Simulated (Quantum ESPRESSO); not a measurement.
# Magnetic state of MnAlGe from several starts, part 2 of 2

Aim: find out which collinear order of MnAlGe costs least.

Quantum ESPRESSO 7.5; PBE; plane waves with GBRV 1.5 PBE potentials, no spin-orbit coupling.

So far, absolute magnetization (μB): step 2 (run 1, typed as ferro ++) 4.03; step 3 (run 2 (antiferro +−)) 4.95.

## 4. Run 3 (antiferro q=(0,0,1/2) +−+−)

This order needs a doubled cell of 12 atoms. The wavevector q is in fractions of the reciprocal vectors of the crystal's primitive cell, as the cells of these inputs are built from it; moments change sign between cells as cos(2π q·R).

pw.in reads:

```
&CONTROL
  calculation = 'scf'
  prefix = 'pwscf'
  outdir = './tmp'
  pseudo_dir = './pseudo'
  disk_io = 'nowf'
/
&SYSTEM
  ibrav = 0
  celldm(1) = 8
  nat = 12
  ntyp = 4
  ecutwfc = 40
  ecutrho = 280
  nbnd = 81
  occupations = 'smearing'
  smearing = 'fd'
  degauss = 0.00367493
  nspin = 2
  starting_magnetization(1) = 0.2333
  starting_magnetization(2) = -0.2333
  starting_magnetization(3) = 0
  starting_magnetization(4) = 0
/
&ELECTRONS
  conv_thr = 2.4d-08
  electron_maxstep = 150
  mixing_beta = 0.3
/
ATOMIC_SPECIES
Mn1    54.9380 mn_pbe_v1.5.uspp.F.UPF
Mn2    54.9380 mn_pbe_v1.5.uspp.F.UPF
Al     26.9815 al_pbe_v1.uspp.F.UPF
Ge     72.6300 ge_pbe_v1.4.uspp.F.UPF
CELL_PARAMETERS alat
   0.9245485064732    0.0000000000000    0.0000000000000
   0.0000000000000    0.9245485064732    0.0000000000000
   0.0000000000000    0.0000000000000    2.8029362743512
ATOMIC_POSITIONS crystal
Mn1     0.0000000000    0.0000000000    0.0000000000
Mn2     0.0000000000    0.0000000000    0.5000000000
Mn1     0.5000000000    0.5000000000    0.0000000000
Mn2     0.5000000000    0.5000000000    0.5000000000
Al      0.5000000000    0.0000000000    0.3635000000
Al      0.5000000000    0.0000000000    0.8635000000
Al      0.0000000000    0.5000000000    0.1365000000
Al      0.0000000000    0.5000000000    0.6365000000
Ge      0.5000000000    0.0000000000    0.1400000000
Ge      0.5000000000    0.0000000000    0.6400000000
Ge      0.0000000000    0.5000000000    0.3600000000
Ge      0.0000000000    0.5000000000    0.8600000000
K_POINTS automatic
8 8 4 0 0 0
```

On the command line:

```bash
OMP_NUM_THREADS=1 mpirun -n 4 pw.x -nk 4 -in pw.in > pw.out
```

The program printed:

```text
     [... lines left out ...]
Program PWSCF v.7.5 starts
     [... lines left out ...]
     number of atoms/cell      =           12
     [... lines left out ...]
     number of electrons       =       128.00
     number of Kohn-Sham states=           81
     kinetic-energy cutoff     =      40.0000  Ry
     charge density cutoff     =     280.0000  Ry
     scf convergence threshold =      2.4E-08
     [... lines left out ...]
     16 Sym. Ops., with inversion, found ( 8 have fractional translation)
     [... lines left out ...]
     number of k points=    45  Fermi-Dirac smearing, width (Ry)=  0.0037
     [... lines left out ...]
     iteration # 20     ecut=    40.00 Ry     beta= 0.30
     [... lines left out ...]
     Magnetic moment per site  (integrated on atomic sphere of radius R)
     atom   1 (R=0.248)  charge= 13.4975  magn=  1.7698
     atom   2 (R=0.248)  charge= 13.4974  magn= -1.7697
     atom   3 (R=0.248)  charge= 13.4975  magn=  1.7698
     atom   4 (R=0.248)  charge= 13.4974  magn= -1.7697
     atom   5 (R=0.248)  charge=  1.2455  magn=  0.0194
     atom   6 (R=0.248)  charge=  1.2455  magn= -0.0194
     atom   7 (R=0.248)  charge=  1.2455  magn= -0.0194
     atom   8 (R=0.248)  charge=  1.2455  magn=  0.0194
     atom   9 (R=0.250)  charge= 12.1008  magn= -0.0388
     atom  10 (R=0.250)  charge= 12.1008  magn=  0.0388
     atom  11 (R=0.250)  charge= 12.1008  magn=  0.0388
     atom  12 (R=0.250)  charge= 12.1008  magn= -0.0388
     [... lines left out ...]
     the Fermi energy is    12.2302 ev
!    total energy              =   -1726.41944810 Ry
     estimated scf accuracy    <          8.3E-09 Ry
     smearing contrib. (-TS)   =      -0.00401982 Ry
     [... lines left out ...]
     total magnetization       =     0.00 Bohr mag/cell
     absolute magnetization    =     7.95 Bohr mag/cell
     convergence has been achieved in  20 iterations
```

Wall time 7 min (4 MPI ranks of Arm Neoverse V1, shared host); peak memory 1.4 GiB.

Spin moment in the atom's sphere by atom:

```csv
atom,spin moment in the atom's sphere (μB)
Mn1,1.77
Mn2,-1.77
Mn3,1.77
Mn4,-1.77
Al5,0.02
Al6,-0.02
Al7,-0.02
Al8,0.02
Ge9,-0.04
Ge10,0.04
Ge11,0.04
Ge12,-0.04
```

Numbers from this step:

```yaml
smearing_term_ts: 0.05469 eV
magnetization: 0 μB
absolute_magnetization: 7.953 μB
final_state: antiferromagnetic
```

## 5. Run 4, typed as antiferro q=(0,1/2,1/2) +−+−

The cell is doubled to 12 atoms to hold this order.

pw.in reads:

```
&CONTROL
  calculation = 'scf'
  prefix = 'pwscf'
  outdir = './tmp'
  pseudo_dir = './pseudo'
  disk_io = 'nowf'
/
&SYSTEM
  ibrav = 0
  celldm(1) = 8
  nat = 12
  ntyp = 4
  ecutwfc = 40
  ecutrho = 280
  nbnd = 81
  occupations = 'smearing'
  smearing = 'fd'
  degauss = 0.00367493
  nspin = 2
  starting_magnetization(1) = 0.2333
  starting_magnetization(2) = -0.2333
  starting_magnetization(3) = 0
  starting_magnetization(4) = 0
/
&ELECTRONS
  conv_thr = 2.4d-08
  electron_maxstep = 150
  mixing_beta = 0.3
/
ATOMIC_SPECIES
Mn1    54.9380 mn_pbe_v1.5.uspp.F.UPF
Mn2    54.9380 mn_pbe_v1.5.uspp.F.UPF
Al     26.9815 al_pbe_v1.uspp.F.UPF
Ge     72.6300 ge_pbe_v1.4.uspp.F.UPF
CELL_PARAMETERS alat
   0.9245485064732    0.0000000000000    0.0000000000000
   0.0000000000000    1.8490970129463    0.0000000000000
   0.0000000000000    0.9245485064732    1.4014681371756
ATOMIC_POSITIONS crystal
Mn1     0.0000000000    0.0000000000    0.0000000000
Mn2     0.0000000000    0.5000000000    0.0000000000
Mn1     0.5000000000    0.2500000000    0.0000000000
Mn2     0.5000000000    0.7500000000    0.0000000000
Al      0.5000000000    0.6365000000    0.7270000000
Al      0.5000000000    0.1365000000    0.7270000000
Al      0.0000000000    0.1135000000    0.2730000000
Al      0.0000000000    0.6135000000    0.2730000000
Ge      0.5000000000    0.8600000000    0.2800000000
Ge      0.5000000000    0.3600000000    0.2800000000
Ge      0.0000000000    0.8900000000    0.7200000000
Ge      0.0000000000    0.3900000000    0.7200000000
K_POINTS automatic
8 4 8 0 0 0
```

The program printed:

```text
     [... lines left out ...]
Program PWSCF v.7.5 starts
     [... lines left out ...]
     number of atoms/cell      =           12
     [... lines left out ...]
     number of electrons       =       128.00
     number of Kohn-Sham states=           81
     kinetic-energy cutoff     =      40.0000  Ry
     charge density cutoff     =     280.0000  Ry
     scf convergence threshold =      2.4E-08
     [... lines left out ...]
      4 Sym. Ops., with inversion, found ( 2 have fractional translation)
     [... lines left out ...]
     number of k points=    90  Fermi-Dirac smearing, width (Ry)=  0.0037
     [... lines left out ...]
     iteration # 17     ecut=    40.00 Ry     beta= 0.30
     [... lines left out ...]
     Magnetic moment per site  (integrated on atomic sphere of radius R)
     atom   1 (R=0.248)  charge= 13.4999  magn=  2.0109
     atom   2 (R=0.248)  charge= 13.4998  magn= -2.0108
     atom   3 (R=0.248)  charge= 13.4999  magn=  2.0109
     atom   4 (R=0.248)  charge= 13.4998  magn= -2.0108
     atom   5 (R=0.248)  charge=  1.2461  magn=  0.0067
     atom   6 (R=0.248)  charge=  1.2461  magn= -0.0067
     atom   7 (R=0.248)  charge=  1.2461  magn= -0.0067
     atom   8 (R=0.248)  charge=  1.2461  magn=  0.0067
     atom   9 (R=0.250)  charge= 12.1059  magn= -0.0193
     atom  10 (R=0.250)  charge= 12.1059  magn=  0.0193
     atom  11 (R=0.250)  charge= 12.1059  magn=  0.0193
     atom  12 (R=0.250)  charge= 12.1059  magn= -0.0193
     [... lines left out ...]
     the Fermi energy is    12.1272 ev
!    total energy              =   -1726.40238370 Ry
     estimated scf accuracy    <       0.00000001 Ry
     smearing contrib. (-TS)   =      -0.00322304 Ry
     [... lines left out ...]
     total magnetization       =     0.00 Bohr mag/cell
     absolute magnetization    =     9.15 Bohr mag/cell
     convergence has been achieved in  17 iterations
```

The job ended after 13 min (4 MPI ranks; peak memory 1.9 GiB).

Read from the output:

| Quantity | Value |
| --- | --- |
| smearing term TS | 0.04385 eV |
| magnetization | 0 μB |
| absolute magnetization | 9.151 μB |
| final state | antiferromagnetic |
| largest moment | 2.011 μB |

## 6. Start 5: antiferro q=(1/2,1/2,1/2) +−+−

The cell is doubled to 12 atoms to hold this order.

pw.in reads:

```
&CONTROL
  calculation = 'scf'
  prefix = 'pwscf'
  outdir = './tmp'
  pseudo_dir = './pseudo'
  disk_io = 'nowf'
/
&SYSTEM
  ibrav = 0
  celldm(1) = 8
  nat = 12
  ntyp = 4
  ecutwfc = 40
  ecutrho = 280
  nbnd = 81
  occupations = 'smearing'
  smearing = 'fd'
  degauss = 0.00367493
  nspin = 2
  starting_magnetization(1) = 0.2333
  starting_magnetization(2) = -0.2333
  starting_magnetization(3) = 0
  starting_magnetization(4) = 0
/
&ELECTRONS
  conv_thr = 2.4d-08
  electron_maxstep = 150
  mixing_beta = 0.3
/
ATOMIC_SPECIES
Mn1    54.9380 mn_pbe_v1.5.uspp.F.UPF
Mn2    54.9380 mn_pbe_v1.5.uspp.F.UPF
Al     26.9815 al_pbe_v1.uspp.F.UPF
Ge     72.6300 ge_pbe_v1.4.uspp.F.UPF
CELL_PARAMETERS alat
   1.8490970129463    0.0000000000000    0.0000000000000
   0.9245485064732    0.9245485064732    0.0000000000000
   0.9245485064732    0.0000000000000    1.4014681371756
ATOMIC_POSITIONS crystal
Mn1     0.0000000000    0.0000000000    0.0000000000
Mn2     0.5000000000    0.0000000000    0.0000000000
Mn1     0.0000000000    0.5000000000    0.0000000000
Mn2     0.5000000000    0.5000000000    0.0000000000
Al      0.8865000000    0.0000000000    0.7270000000
Al      0.3865000000    0.0000000000    0.7270000000
Al      0.6135000000    0.5000000000    0.2730000000
Al      0.1135000000    0.5000000000    0.2730000000
Ge      0.1100000000    0.0000000000    0.2800000000
Ge      0.6100000000    0.0000000000    0.2800000000
Ge      0.3900000000    0.5000000000    0.7200000000
Ge      0.8900000000    0.5000000000    0.7200000000
K_POINTS automatic
4 8 8 0 0 0
```

The program printed:

```text
     [... lines left out ...]
Program PWSCF v.7.5 starts
     [... lines left out ...]
     number of atoms/cell      =           12
     [... lines left out ...]
     number of electrons       =       128.00
     number of Kohn-Sham states=           81
     kinetic-energy cutoff     =      40.0000  Ry
     charge density cutoff     =     280.0000  Ry
     scf convergence threshold =      2.4E-08
     [... lines left out ...]
      8 Sym. Ops., with inversion, found ( 4 have fractional translation)
     [... lines left out ...]
     number of k points=    55  Fermi-Dirac smearing, width (Ry)=  0.0037
     [... lines left out ...]
     iteration # 19     ecut=    40.00 Ry     beta= 0.30
     [... lines left out ...]
     Magnetic moment per site  (integrated on atomic sphere of radius R)
     atom   1 (R=0.248)  charge= 13.5031  magn=  1.7818
     atom   2 (R=0.248)  charge= 13.5031  magn= -1.7809
     atom   3 (R=0.248)  charge= 13.5031  magn=  1.7818
     atom   4 (R=0.248)  charge= 13.5031  magn= -1.7809
     atom   5 (R=0.248)  charge=  1.2461  magn= -0.0000
     atom   6 (R=0.248)  charge=  1.2461  magn=  0.0000
     atom   7 (R=0.248)  charge=  1.2461  magn=  0.0000
     atom   8 (R=0.248)  charge=  1.2461  magn= -0.0000
     atom   9 (R=0.250)  charge= 12.1030  magn=  0.0000
     atom  10 (R=0.250)  charge= 12.1030  magn=  0.0000
     atom  11 (R=0.250)  charge= 12.1030  magn=  0.0000
     atom  12 (R=0.250)  charge= 12.1030  magn=  0.0000
     [... lines left out ...]
     the Fermi energy is    11.9948 ev
!    total energy              =   -1726.38758222 Ry
     estimated scf accuracy    <       0.00000002 Ry
     smearing contrib. (-TS)   =      -0.00688704 Ry
     [... lines left out ...]
     total magnetization       =     0.00 Bohr mag/cell
     absolute magnetization    =     8.01 Bohr mag/cell
     convergence has been achieved in  19 iterations
```

Elapsed: 11 min, on 4 MPI ranks; peak memory 1.6 GiB.

This step gave:

```yaml
smearing_term_ts: 0.09370 eV
magnetization: 0 μB
absolute_magnetization: 8.009 μB
final_state: antiferromagnetic
largest_moment: 1.782 μB
```

## 7. Start 6: antiferro q=(0,0,1/2) +−−+

The cell is doubled to 12 atoms to hold this order.

pw.in reads:

```
&CONTROL
  calculation = 'scf'
  prefix = 'pwscf'
  outdir = './tmp'
  pseudo_dir = './pseudo'
  disk_io = 'nowf'
/
&SYSTEM
  ibrav = 0
  celldm(1) = 8
  nat = 12
  ntyp = 4
  ecutwfc = 40
  ecutrho = 280
  nbnd = 81
  occupations = 'smearing'
  smearing = 'fd'
  degauss = 0.00367493
  nspin = 2
  starting_magnetization(1) = 0.2333
  starting_magnetization(2) = -0.2333
  starting_magnetization(3) = 0
  starting_magnetization(4) = 0
/
&ELECTRONS
  conv_thr = 2.4d-08
  electron_maxstep = 150
  mixing_beta = 0.3
/
ATOMIC_SPECIES
Mn1    54.9380 mn_pbe_v1.5.uspp.F.UPF
Mn2    54.9380 mn_pbe_v1.5.uspp.F.UPF
Al     26.9815 al_pbe_v1.uspp.F.UPF
Ge     72.6300 ge_pbe_v1.4.uspp.F.UPF
CELL_PARAMETERS alat
   0.9245485064732    0.0000000000000    0.0000000000000
   0.0000000000000    0.9245485064732    0.0000000000000
   0.0000000000000    0.0000000000000    2.8029362743512
ATOMIC_POSITIONS crystal
Mn1     0.0000000000    0.0000000000    0.0000000000
Mn2     0.0000000000    0.0000000000    0.5000000000
Mn2     0.5000000000    0.5000000000    0.0000000000
Mn1     0.5000000000    0.5000000000    0.5000000000
Al      0.5000000000    0.0000000000    0.3635000000
Al      0.5000000000    0.0000000000    0.8635000000
Al      0.0000000000    0.5000000000    0.1365000000
Al      0.0000000000    0.5000000000    0.6365000000
Ge      0.5000000000    0.0000000000    0.1400000000
Ge      0.5000000000    0.0000000000    0.6400000000
Ge      0.0000000000    0.5000000000    0.3600000000
Ge      0.0000000000    0.5000000000    0.8600000000
K_POINTS automatic
8 8 4 0 0 0
```

The program printed:

```text
     [... lines left out ...]
Program PWSCF v.7.5 starts
     [... lines left out ...]
     number of atoms/cell      =           12
     [... lines left out ...]
     number of electrons       =       128.00
     number of Kohn-Sham states=           81
     kinetic-energy cutoff     =      40.0000  Ry
     charge density cutoff     =     280.0000  Ry
     scf convergence threshold =      2.4E-08
     [... lines left out ...]
     16 Sym. Ops., with inversion, found ( 8 have fractional translation)
     [... lines left out ...]
     number of k points=    45  Fermi-Dirac smearing, width (Ry)=  0.0037
     [... lines left out ...]
     iteration # 20     ecut=    40.00 Ry     beta= 0.30
     [... lines left out ...]
     Magnetic moment per site  (integrated on atomic sphere of radius R)
     atom   1 (R=0.248)  charge= 13.5022  magn=  2.0431
     atom   2 (R=0.248)  charge= 13.5020  magn= -2.0437
     atom   3 (R=0.248)  charge= 13.5020  magn= -2.0437
     atom   4 (R=0.248)  charge= 13.5022  magn=  2.0431
     atom   5 (R=0.248)  charge=  1.2498  magn= -0.0000
     atom   6 (R=0.248)  charge=  1.2498  magn= -0.0000
     atom   7 (R=0.248)  charge=  1.2498  magn= -0.0000
     atom   8 (R=0.248)  charge=  1.2498  magn= -0.0000
     atom   9 (R=0.250)  charge= 12.1084  magn=  0.0000
     atom  10 (R=0.250)  charge= 12.1084  magn=  0.0000
     atom  11 (R=0.250)  charge= 12.1084  magn=  0.0000
     atom  12 (R=0.250)  charge= 12.1084  magn=  0.0000
     [... lines left out ...]
     the Fermi energy is    12.1562 ev
!    total energy              =   -1726.36288315 Ry
     estimated scf accuracy    <       0.00000002 Ry
     smearing contrib. (-TS)   =      -0.00772918 Ry
     [... lines left out ...]
     total magnetization       =    -0.00 Bohr mag/cell
     absolute magnetization    =     9.45 Bohr mag/cell
     convergence has been achieved in  20 iterations
```

The job ended after 7.2 min (4 MPI ranks; peak memory 1.4 GiB; 29 min of CPU time).

Read from the output:

| Quantity | Value |
| --- | --- |
| smearing term TS | 0.1052 eV |
| magnetization | 0 μB |
| absolute magnetization | 9.447 μB |
| final state | antiferromagnetic |
| largest moment | 2.044 μB |

## 8. Run 7, typed as no spin polarisation

pw.in reads:

```
&CONTROL
  calculation = 'scf'
  prefix = 'pwscf'
  outdir = './tmp'
  pseudo_dir = './pseudo'
  disk_io = 'nowf'
/
&SYSTEM
  ibrav = 0
  celldm(1) = 8
  nat = 6
  ntyp = 3
  ecutwfc = 40
  ecutrho = 280
  nbnd = 43
  occupations = 'smearing'
  smearing = 'fd'
  degauss = 0.00367493
/
&ELECTRONS
  conv_thr = 1.2d-08
  electron_maxstep = 150
  mixing_beta = 0.3
/
ATOMIC_SPECIES
Mn     54.9380 mn_pbe_v1.5.uspp.F.UPF
Al     26.9815 al_pbe_v1.uspp.F.UPF
Ge     72.6300 ge_pbe_v1.4.uspp.F.UPF
CELL_PARAMETERS alat
   0.9245485064732    0.0000000000000    0.0000000000000
   0.0000000000000    0.9245485064732    0.0000000000000
   0.0000000000000    0.0000000000000    1.4014681371756
ATOMIC_POSITIONS crystal
Mn      0.0000000000    0.0000000000    0.0000000000
Mn      0.5000000000    0.5000000000    0.0000000000
Al      0.5000000000    0.0000000000    0.7270000000
Al      0.0000000000    0.5000000000    0.2730000000
Ge      0.5000000000    0.0000000000    0.2800000000
Ge      0.0000000000    0.5000000000    0.7200000000
K_POINTS automatic
8 8 8 0 0 0
```

The program printed:

```text
     [... lines left out ...]
Program PWSCF v.7.5 starts
     [... lines left out ...]
     number of atoms/cell      =            6
     [... lines left out ...]
     number of electrons       =        64.00
     number of Kohn-Sham states=           43
     kinetic-energy cutoff     =      40.0000  Ry
     charge density cutoff     =     280.0000  Ry
     scf convergence threshold =      1.2E-08
     [... lines left out ...]
     16 Sym. Ops., with inversion, found ( 8 have fractional translation)
     [... lines left out ...]
     number of k points=    75  Fermi-Dirac smearing, width (Ry)=  0.0037
     [... lines left out ...]
     iteration # 11     ecut=    40.00 Ry     beta= 0.30
     [... lines left out ...]
     the Fermi energy is    11.9741 ev
!    total energy              =    -863.16648688 Ry
     estimated scf accuracy    <          3.8E-09 Ry
     smearing contrib. (-TS)   =      -0.00500713 Ry
     [... lines left out ...]
     convergence has been achieved in  11 iterations
```

Elapsed: 38 s, on 4 MPI ranks; peak memory 0.54 GiB.

This step gave:

```yaml
smearing_term_ts: 0.06813 eV
final_state: non-magnetic (no spin polarisation)
```

## 9. Energies of the orders

An order is kept where moments of 0.15 μB or more survive with the typed signs; meshes match where a doubled cell samples the same k points as the first cell.

Orders:

```csv
start,final state,typed order kept,energy over the lowest (meV a seeded atom),largest site moment (μB),net moment (μB a cell of the first run),mesh matched,CPU time (s)
ferro ++,ferromagnetic,yes,0,1.784,3.471,yes,496.9
antiferro +-,antiferromagnetic,yes,149.5,2.159,0,yes,416.4
"antiferro q=(0,0,1/2) +-+-",antiferromagnetic,yes,7.888,1.77,0,yes,1678
"antiferro q=(0,1/2,1/2) +-+-",antiferromagnetic,yes,65.93,2.011,0,yes,3134
"antiferro q=(1/2,1/2,1/2) +-+-",antiferromagnetic,yes,116.3,1.782,0.001007,yes,2675
"antiferro q=(0,0,1/2) +--+",antiferromagnetic,yes,200.3,2.044,7.19e-4,yes,1726
no spin polarisation,non-magnetic,-,302,0,0,yes,153.1
```

## 10. Summary of results

| Quantity | Value |
| --- | --- |
| lowest state found | ferromagnetic (from ferro ++) |
| largest site moment | 1.78 μB |
| next state with moments | antiferromagnetic, 7.89 meV a seeded atom higher |
| state without moments | 302 meV a seeded atom higher |

**Reading.** Only these 7 starts were compared; other wavevectors, canted and longer-period orders were not.

[Logs and program files are shortened in this print: banners, set-up blocks, solver, clock and traceback lines can be left out without a mark of their own.]

[Logs are printed without paths, hosts, clocks, repeated set-up lines and the standing remarks that a program may print on its own settings, such as how far it seeks lower states.]

[Hosts, paths, dates, database ids (printed as entryN), source tags and the programs' standing remarks are cut or masked in the printed files.]

[Where a cell is said to come from a database of computed structures, the database is the Materials Project.]
